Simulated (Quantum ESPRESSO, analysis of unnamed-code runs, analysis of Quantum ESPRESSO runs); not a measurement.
# Local vibrational mode of the U centre (hydride ion on a halide site) in KBr (PBE) (Quantum ESPRESSO)

How near does this set-up come to the measured local vibrational mode? Subject: U centre (hydride ion on a halide site) in KBr. Set-up: PBE, GBRV 1.5 PBE, 32-site cell, PBE lattice, k: the zone centre alone. The model is a cell of 32 host atoms with 1 Br taken out and 1 H put in. The frequencies come from force constants among the defect atom and its neighbours, with the masses of the isotopes named.

Measured beforehand: Threefold local mode of H-: 444 cm⁻¹, by infrared absorption (4.2-77 K) (quoted in “Electronic Absorption and Internal and External Vibrational Data of Atomic and Molecular Ions Doped in Alkali Halide Crystals (NSRDS-NBS 52)”, 1974, S. C. Jain, A. V. R. Warrier, S. K. Agarwal, quoting earlier work (1969)). Threefold local mode of D-: 318 cm⁻¹, by infrared absorption (4.2-77 K) (quoted in “Electronic Absorption and Internal and External Vibrational Data of Atomic and Molecular Ions Doped in Alkali Halide Crystals (NSRDS-NBS 52)”, 1974, S. C. Jain, A. V. R. Warrier, S. K. Agarwal, quoting earlier work (1969)). The runs below try to reproduce this.

Program: Quantum ESPRESSO 7.5. Level of theory: Quantum ESPRESSO plane-wave DFT, PBE, GBRV 1.5 PBE potentials; relaxation of all atoms of a defect supercell. Results are calculated unless marked as measured.

## 1. Set-up

The cell holds 32 atoms: 16 K, 15 Br and 1 H. Its edges and angles: a = 11.556 Å, b = 11.556 Å, c = 11.556 Å, α = 109.5°, β = 109.5°, γ = 109.5°. It derives from KBr (space group Fm-3m). Nearest the centre at fractional (0.500, 0.500, 0.500): H27 at 0.00 Å, K7 at 3.34 Å, K15 at 3.34 Å, K10 at 3.34 Å, K6 at 3.34 Å, K12 at 3.34 Å, K16 at 3.34 Å, Br30 at 4.72 Å.

The host's primitive cell comes from a first run (Quantum ESPRESSO plane-wave DFT, PBE, GBRV 1.5 PBE potentials; relaxation of cell and atoms of a defect-free cell): vectors of 4.718, 4.718 and 4.718 Å. That is 37.12 Å³ an atom, 3.3 % over the diffraction cell's volume. The supercell is built on it.

## 2. Relaxation, charge 0

Every later number rests on the structure around the defect, so the atoms are relaxed at the host's lattice first.

pw.in

```
&CONTROL
  calculation = 'relax'
  prefix = 'pwscf'
  outdir = './tmp'
  pseudo_dir = './pseudo'
  tprnfor = .true.
  disk_io = 'low'
  nstep = 70
  forc_conv_thr = 0.00039
  etot_conv_thr = 0.0001
/
&SYSTEM
  ibrav = 0
  nat = 32
  ntyp = 3
  ecutwfc = 45
  ecutrho = 360
  nbnd = 129
  occupations = 'smearing'
  smearing = 'fd'
  degauss = 0.00073499
/
&ELECTRONS
  conv_thr = 3d-08
  electron_maxstep = 100
  mixing_beta = 0.5
/
&IONS
  ion_dynamics = 'bfgs'
/
ATOMIC_SPECIES
K     39.0983 k_pbe_v1.4.uspp.F.UPF
Br    79.9040 br_pbe_v1.4.uspp.F.UPF
H      1.0080 h_pbe_v1.4.uspp.F.UPF
CELL_PARAMETERS angstrom
  -6.6717878680    6.6717878680    6.6717878680
   6.6717878680   -6.6717878680    6.6717878680
   6.6717878680    6.6717878680   -6.6717878680
ATOMIC_POSITIONS crystal
K      0.0000000000    0.0000000000    0.0000000000
K      0.0000000000    0.2500000000    0.7500000000
K      0.0000000000    0.5000000000    0.5000000000
K      0.0000000000    0.7500000000    0.2500000000
K      0.2500000000    0.0000000000    0.7500000000
K      0.2500000000    0.2500000000    0.5000000000
K      0.2500000000    0.5000000000    0.2500000000
K      0.2500000000    0.7500000000    0.0000000000
K      0.5000000000    0.0000000000    0.5000000000
K      0.5000000000    0.2500000000    0.2500000000
K      0.5000000000    0.5000000000    0.0000000000
K      0.5000000000    0.7500000000    0.7500000000
K      0.7500000000    0.0000000000    0.2500000000
K      0.7500000000    0.2500000000    0.0000000000
K      0.7500000000    0.5000000000    0.7500000000
K      0.7500000000    0.7500000000    0.5000000000
Br     0.0000000000    0.0000000000    0.5000000000
Br     0.0000000000    0.2500000000    0.2500000000
Br     0.0000000000    0.5000000000    0.0000000000
Br     0.0000000000    0.7500000000    0.7500000000
Br     0.2500000000    0.0000000000    0.2500000000
Br     0.2500000000    0.2500000000    0.0000000000
Br     0.2500000000    0.5000000000    0.7500000000
Br     0.2500000000    0.7500000000    0.5000000000
Br     0.5000000000    0.0000000000    0.0000000000
Br     0.5000000000    0.2500000000    0.7500000000
H      0.5000000000    0.5000000000    0.5000000000
Br     0.5000000000    0.7500000000    0.2500000000
Br     0.7500000000    0.0000000000    0.7500000000
Br     0.7500000000    0.2500000000    0.5000000000
Br     0.7500000000    0.5000000000    0.2500000000
Br     0.7500000000    0.7500000000    0.0000000000
K_POINTS gamma
```

Command:

```bash
OMP_NUM_THREADS=1 mpirun -n 4 pw.x -in pw.in > pw.out
```

What it wrote:

```text
This program is part of the open-source Quantum ESPRESSO suite
     for quantum simulation of materials; please cite
         "P. Giannozzi et al., J. Phys.:Condens. Matter 21 395502 (2009);
         "P. Giannozzi et al., J. Phys.:Condens. Matter 29 465901 (2017);
         "P. Giannozzi et al., J. Chem. Phys. 152 154105 (2020);
          URL
     in publications or presentations arising from this work. More details at

     gamma-point specific algorithms are used
     Message from routine setup:
     using ibrav=0 with symmetry is DISCOURAGED, use correct ibrav instead

     Subspace diagonalization in iterative solution of the eigenvalue problem:
     a serial algorithm will be used

     --------------------
     sticks:   dense  smooth     PW     G-vecs:    dense   smooth      PW
     Min        3214    1610    400               231238    81763   10204
     Max        3217    1611    402               231243    81768   10208
     Sum       12863    6441   1605               924961   327061   40827

     Using Slab Decomposition

     bravais-lattice index     =            0
     lattice parameter (alat)  =      21.8374  a.u.
     unit-cell volume          =    8016.4720 (a.u.)^3
     number of atoms/cell      =           32
     number of atomic types    =            3
     number of electrons       =       250.00
     number of Kohn-Sham states=          129
     kinetic-energy cutoff     =      45.0000  Ry
     charge density cutoff     =     360.0000  Ry
     scf convergence threshold =      3.0E-08
     mixing beta               =       0.5000
     number of iterations used =            8  plain     mixing
     energy convergence thresh.=      1.0E-04
     force convergence thresh. =      3.9E-04
     Exchange-correlation=  SLA  PW   PBX  PBC
                           (   1   4   3   4   0   0   0)
     nstep                     =           70

     celldm(1)=  21.837440  celldm(2)=   0.000000  celldm(3)=   0.000000
     celldm(4)=   0.000000  celldm(5)=   0.000000  celldm(6)=   0.000000

     crystal axes: (cart. coord. in units of alat)
               a(1) = (  -0.577350   0.577350   0.577350 )
               a(2) = (   0.577350  -0.577350   0.577350 )
               a(3) = (   0.577350   0.577350  -0.577350 )

     reciprocal axes: (cart. coord. in units 2 pi/alat)
               b(1) = ( -0.000000  0.866025  0.866025 )
               b(2) = (  0.866025 -0.000000  0.866025 )
               b(3) = (  0.866025  0.866025  0.000000 )

     PseudoPot. # 1 for K  read from file:
     k_pbe_v1.4.uspp.F.UPF
     Pseudo is Ultrasoft + core correction, Zval =  9.0
     Generated by new atomic code, or converted to UPF format
     Using radial grid of  841 points,  6 beta functions with:
                l(1) =   0
                l(2) =   0
                l(3) =   1
                l(4) =   1
                l(5) =   2
                l(6) =   2
     Q(r) pseudized with  6 coefficients,  rinner =    1.500   1.500   1.500
                                                       1.500   1.500

     PseudoPot. # 2 for Br read from file:
     br_pbe_v1.4.uspp.F.UPF
     Pseudo is Ultrasoft + core correction, Zval =  7.0
     Generated by new atomic code, or converted to UPF format
     Using radial grid of  879 points,  6 beta functions with:
                l(1) =   0
                l(2) =   0
                l(3) =   1
                l(4) =   1
                l(5) =   2
                l(6) =   2
     Q(r) pseudized with  8 coefficients,  rinner =    1.100   1.100   1.100
                                                       1.100   1.100

     PseudoPot. # 3 for H  read from file:
     h_pbe_v1.4.uspp.F.UPF
     Pseudo is Ultrasoft, Zval =  1.0
     Generated by new atomic code, or converted to UPF format
     Using radial grid of  615 points,  2 beta functions with:
                l(1) =   0
                l(2) =   0
     Q(r) pseudized with  8 coefficients,  rinner =    0.700

     atomic species   valence    mass     pseudopotential
     K                 9.00    39.09830     K ( 1.00)
     Br                7.00    79.90400     Br( 1.00)
     H                 1.00     1.00800     H ( 1.00)

     48 Sym. Ops., with inversion, found (36 have fractional translation)

   Cartesian axes

     site n.     atom                  positions (alat units)
         1        K      tau(   1) = (   0.0000000   0.0000000   0.0000000  )
         2        K      tau(   2) = (   0.5773503   0.2886751  -0.2886751  )
         3        K      tau(   3) = (   0.5773503   0.0000000   0.0000000  )
         4        K      tau(   4) = (   0.5773503  -0.2886751   0.2886751  )
         5        K      tau(   5) = (   0.2886751   0.5773503  -0.2886751  )
         6        K      tau(   6) = (   0.2886751   0.2886751   0.0000000  )
         7        K      tau(   7) = (   0.2886751   0.0000000   0.2886751  )
         8        K      tau(   8) = (   0.2886751  -0.2886751   0.5773503  )
         9        K      tau(   9) = (   0.0000000   0.5773503   0.0000000  )
        10        K      tau(  10) = (   0.0000000   0.2886751   0.2886751  )
        11        K      tau(  11) = (   0.0000000   0.0000000   0.5773503  )
        12        K      tau(  12) = (   0.5773503   0.2886751   0.2886751  )
        13        K      tau(  13) = (  -0.2886751   0.5773503   0.2886751  )
        14        K      tau(  14) = (  -0.2886751   0.2886751   0.5773503  )
        15        K      tau(  15) = (   0.2886751   0.5773503   0.2886751  )
        16        K      tau(  16) = (   0.2886751   0.2886751   0.5773503  )
        17        Br     tau(  17) = (   0.2886751   0.2886751  -0.2886751  )
        18        Br     tau(  18) = (   0.2886751   0.0000000   0.0000000  )
        19        Br     tau(  19) = (   0.2886751  -0.2886751   0.2886751  )
        20        Br     tau(  20) = (   0.8660254   0.0000000   0.0000000  )
        21        Br     tau(  21) = (   0.0000000   0.2886751   0.0000000  )
        22        Br     tau(  22) = (   0.0000000   0.0000000   0.2886751  )
        23        Br     tau(  23) = (   0.5773503   0.2886751   0.0000000  )
        24        Br     tau(  24) = (   0.5773503   0.0000000   0.2886751  )
        25        Br     tau(  25) = (  -0.2886751   0.2886751   0.2886751  )
        26        Br     tau(  26) = (   0.2886751   0.5773503   0.0000000  )
        27        H      tau(  27) = (   0.2886751   0.2886751   0.2886751  )
        28        Br     tau(  28) = (   0.2886751   0.0000000   0.5773503  )
        29        Br     tau(  29) = (   0.0000000   0.8660254   0.0000000  )
[...]
atom    4 type  1   force =    -0.00000000   -0.00000000   -0.00000000
     atom    5 type  1   force =    -0.00000000    0.00000000    0.00000000
     atom    6 type  1   force =     0.00000000    0.00000000   -0.00058346
     atom    7 type  1   force =    -0.00000000   -0.00058346   -0.00000000
     atom    8 type  1   force =    -0.00000000   -0.00000000   -0.00000000
     atom    9 type  1   force =    -0.00000000   -0.00000000    0.00000000
     atom   10 type  1   force =    -0.00058346    0.00000000    0.00000000
     atom   11 type  1   force =     0.00000000    0.00000000    0.00000000
     atom   12 type  1   force =     0.00058346   -0.00000000   -0.00000000
     atom   13 type  1   force =    -0.00000000   -0.00000000   -0.00000000
     atom   14 type  1   force =     0.00000000   -0.00000000   -0.00000000
     atom   15 type  1   force =     0.00000000    0.00058346   -0.00000000
     atom   16 type  1   force =    -0.00000000   -0.00000000    0.00058346
[...]
Total force =     0.002166     Total SCF correction =     0.000007
     Energy error            =      9.5E-05 Ry
     Gradient error          =      5.8E-04 Ry/Bohr

     number of scf cycles    =  13
     number of bfgs steps    =  12

     energy             old  =   -1619.6186616738 Ry
     energy             new  =   -1619.6187565202 Ry

     CASE: energy            _new < energy            _old

     new trust radius        =       0.0086571518 bohr
     new conv_thr            =       0.0000000003 Ry

ATOMIC_POSITIONS (crystal)
K               -0.0000000000        0.0000000000        0.0000000000
K               -0.0000000000        0.2500000000        0.7500000000
K               -0.0000000000        0.5000000000        0.5000000000
K                0.0000000000        0.7500000000        0.2500000000
K                0.2500000000       -0.0000000000        0.7500000000
K                0.2615510472        0.2615510472        0.5000000000
K                0.2615510472        0.5000000000        0.2615510472
K                0.2500000000        0.7500000000        0.0000000000
K                0.5000000000       -0.0000000000        0.5000000000
K                0.5000000000        0.2615510472        0.2615510472
K                0.5000000000        0.5000000000       -0.0000000000
K                0.5000000000        0.7384489528        0.7384489528
K                0.7500000000        0.0000000000        0.2500000000
K                0.7500000000        0.2500000000       -0.0000000000
K                0.7384489528        0.5000000000        0.7384489528
K                0.7384489528        0.7384489528        0.5000000000
[...]
NEW-OLD atomic charge density approx. for the potential

     Self-consistent Calculation

     iteration #  1     ecut=    45.00 Ry     beta= 0.50
     Davidson diagonalization with overlap
     ethr =  1.00E-06,  avg # of iterations =  7.0

     Threshold (ethr) on eigenvalues was too large:
     Diagonalizing with lowered threshold

     Davidson diagonalization with overlap
     ethr =  4.16E-09,  avg # of iterations =  9.0

     total energy              =   -1619.61879139 Ry
     estimated scf accuracy    <       0.00002267 Ry

     iteration #  2     ecut=    45.00 Ry     beta= 0.50
     Davidson diagonalization with overlap
     ethr =  9.07E-09,  avg # of iterations =  4.0

     total energy              =   -1619.61880023 Ry
     estimated scf accuracy    <       0.00000111 Ry

     iteration #  3     ecut=    45.00 Ry     beta= 0.50
     Davidson diagonalization with overlap
     ethr =  4.44E-10,  avg # of iterations =  4.0

     total energy              =   -1619.61880148 Ry
     estimated scf accuracy    <       0.00000024 Ry

     iteration #  4     ecut=    45.00 Ry     beta= 0.50
     Davidson diagonalization with overlap
     ethr =  9.53E-11,  avg # of iterations =  5.0

     total energy              =   -1619.61880179 Ry
     estimated scf accuracy    <       0.00000007 Ry

     iteration #  5     ecut=    45.00 Ry     beta= 0.50
     Davidson diagonalization with overlap
     ethr =  2.61E-11,  avg # of iterations =  5.0

     total energy              =   -1619.61880187 Ry
     estimated scf accuracy    <          2.7E-09 Ry

     iteration #  6     ecut=    45.00 Ry     beta= 0.50
     Davidson diagonalization with overlap
     ethr =  1.08E-12,  avg # of iterations =  8.0

     total energy              =   -1619.61880189 Ry
     estimated scf accuracy    <          6.4E-09 Ry

     iteration #  7     ecut=    45.00 Ry     beta= 0.50
     Davidson diagonalization with overlap
     ethr =  1.08E-12,  avg # of iterations =  4.0

     End of self-consistent calculation

          k = 0.0000 0.0000 0.0000 ( 20414 PWs)   bands (ev):

[...]
-10.6481 -10.6481 -10.6481 -10.6347 -10.5037 -10.5037 -10.5037 -10.4976
   -10.4976 -10.4976 -10.4965 -10.4965 -10.4965 -10.4683 -10.4683  -0.2503
    -0.1904  -0.1904  -0.1904  -0.1724  -0.1724  -0.1192  -0.1192  -0.1192
    -0.0817  -0.0817  -0.0817  -0.0100  -0.0100  -0.0100   0.2634   0.2807
     0.2807   0.2807   0.3001   0.3001   0.3001   0.3046   0.3046   0.3628
     0.3628   0.3788   0.3788   0.3788   0.3932   0.3932   0.3932   0.4069
     0.4489   0.4489   0.4489   0.4587   0.4587   0.4587   0.4703   0.4703
     0.4703   0.6947   0.6947   0.6947   1.9897   5.1743   6.7182   6.7223
     6.7227

     the Fermi energy is     2.5527 ev

!    total energy              =   -1619.61880189 Ry
     estimated scf accuracy    <          9.1E-11 Ry
     smearing contrib. (-TS)   =       0.00000000 Ry
     internal energy E=F+TS    =   -1619.61880189 Ry

     The total energy is F=E-TS. E is the sum of the following terms:
     one-electron contribution =    -500.01453775 Ry
     hartree contribution      =     318.66733948 Ry
     xc contribution           =    -538.76985233 Ry
     ewald contribution        =    -899.50175130 Ry

     convergence has been achieved in   7 iterations

     Forces acting on atoms (cartesian axes, Ry/au):

[...]
atom   25 type  2   force =    -0.00000000   -0.00000000    0.00000000
     atom   26 type  2   force =     0.00000000   -0.00002065    0.00002065
     atom   27 type  3   force =     0.00000000    0.00000000    0.00000000
     atom   28 type  2   force =    -0.00000000    0.00002065   -0.00002065
     atom   29 type  2   force =    -0.00002065    0.00000000   -0.00002065
     atom   30 type  2   force =     0.00002065   -0.00002065    0.00000000
     atom   31 type  2   force =     0.00002065   -0.00000000   -0.00002065
     atom   32 type  2   force =    -0.00002065   -0.00002065   -0.00000000

     Total force =     0.000598     Total SCF correction =     0.000061
     SCF correction compared to forces is large: reduce conv_thr to get better values
     Energy error            =      4.5E-05 Ry
     Gradient error          =      2.4E-04 Ry/Bohr

     bfgs converged in  14 scf cycles and  13 bfgs steps
     (criteria: energy <  1.0E-04 Ry, force <  3.9E-04 Ry/Bohr)

     End of BFGS Geometry Optimization

     Final energy             =   -1619.6188018943 Ry

     File ./tmp/pwscf.bfgs deleted, as requested
Begin final coordinates

ATOMIC_POSITIONS (crystal)
[...]
Br               0.5000000000        0.0000000000       -0.0000000000
Br               0.5000000000        0.2515067691        0.7484932309
H                0.5000000000        0.5000000000        0.5000000000
Br               0.5000000000        0.7484932309        0.2515067691
Br               0.7484932309       -0.0030135383        0.7484932309
Br               0.7484932309        0.2515067691        0.5000000000
Br               0.7484932309        0.5000000000        0.2515067691
Br               0.7484932309        0.7484932309       -0.0030135383
End final coordinates

=------------------------------------------------------------------------------=
   JOB DONE.
=------------------------------------------------------------------------------=
```

Elapsed: 11 min, on 4 MPI ranks of Arm Neoverse V1, shared host; peak memory 2.2 GiB; 43 min of CPU time.

The run converged, but on settings that a careful run would not use, so its numbers are not the defect's.

[end of part 1 of 2]

[Logs are printed without paths, hosts, clocks, repeated set-up lines and the standing remarks that a program may print on its own settings, such as how far it seeks lower states.]

[Hosts, paths, dates, database ids (printed as entryN), source tags and the programs' standing remarks are cut or masked in the printed files.]

[For some hosts the program warned that the k-mesh of the response run may be too coarse for force constants and the static dielectric constant; such warnings are not shown here.]
